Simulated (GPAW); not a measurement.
Consider CaS (Oldhamite, Fm-3m).

```xyz
2
Lattice="0.0000 2.8430 2.8430 2.8430 0.0000 2.8430 2.8430 2.8430 0.0000" Properties=species:S:1:pos:R:3 pbc="T T T"
Ca    0.0000    0.0000    0.0000
S     2.8430    2.8430    2.8430
```

Absorber: atom 2, with 6 Ca at 2.84 Å (octahedral, site symmetry m-3m). Method: GPAW, LDA, full core hole (charged cell), 12-atom cell with 7.0 Å between holes, 4×4×4 k points, dipole transitions, Gaussian full width 0.9 eV up to 4 eV, rising linearly to 3.5 eV at 25 eV.

The database entry behind the starting cell differs from later determinations by our own check (0.1 to 0.3 % short, probably kX units), so it need not match the best structure at ambient conditions.

Q: What does the S K edge look like?

Main maxima up to 24 eV above the zero (height): 3.6 eV (2.16), 6.8 eV (1.91) and 16.0 eV (1.22). A K edge sees empty p states on the absorber. The total-energy difference plus the lowest empty eigenvalue puts the zero at 2473.73 eV. One term is added: -16.82 eV, since the hole is spin-paired here and a spin-polarised one costs that much less in the free atom (computed apart). The photon energy is then 2456.91 eV. The functional and the charged cell's background leave an error in such absolute values: in the free atom LDA prices this hole 9.1 eV below PBE (computed apart), and PBE is itself good to a few eV.

The S K spectrum (energy from the lowest empty level; intensity scaled to a mean of 1 over the first 20 eV):

```tsv
E (eV)	intensity
-2.00	0.00
-1.25	0.00
-0.50	0.00
0.25	0.05
1.00	0.25
1.75	0.71
2.50	1.16
3.25	1.95
4.00	1.80
4.75	1.30
5.50	1.68
6.25	1.80
7.00	1.87
7.75	1.46
8.50	0.93
9.25	0.53
10.00	0.42
10.75	0.51
11.50	0.66
12.25	0.68
13.00	0.66
13.75	0.75
14.50	0.91
15.25	1.11
16.00	1.22
16.75	1.10
17.50	0.87
18.25	0.74
19.00	0.77
19.75	0.85
20.50	0.90
21.25	0.90
22.00	0.91
22.75	0.98
23.50	1.16
24.25	1.41
25.00	1.61
25.75	1.68
26.50	1.56
27.25	1.31
28.00	1.03
```

The mesh is coarse (0.27 Å⁻¹ between points), so small maxima may be mesh ripples. Lifetime broadening is put in by hand, and intensities beyond about 20 eV depend on it and on the partial waves. The structure is a published determination, not relaxed.

What the underlying runs cost (GPAW, LDA, CaS, cutoff 430 eV), all on 4 MPI ranks of Arm Neoverse V2, shared host:

| run | atoms | k-mesh | spectrum's k-mesh | empty bands | core hole | wall time |
| --- | --- | --- | --- | --- | --- | --- |
| SCF | 2 | 8×8×8 | – | – | – | 3.2 s |
| core-level spectrum | 12 | 3×3×3 | 4×4×4 | 167 | FCH | 3.9 min |

[Banner, clock and machine lines of the logs are left out without a mark of their own.]

[Logs are printed without paths, hosts, clocks, repeated set-up lines and the standing remarks that a program may print on its own settings, such as how far it seeks lower states.]

[Hosts, paths, dates, database ids (printed as entryN), source tags and the programs' standing remarks are cut or masked in the printed files.]

[Lists of maxima count a maximum above −3 eV only where it reaches 4 % of the highest in the window and stands out from its surroundings by 2 % of it (1.5 % where it reaches 55 %); shoulders and weaker maxima are passed over, and of the rest the first, up to two pre-edge ones and the few strongest are named.]
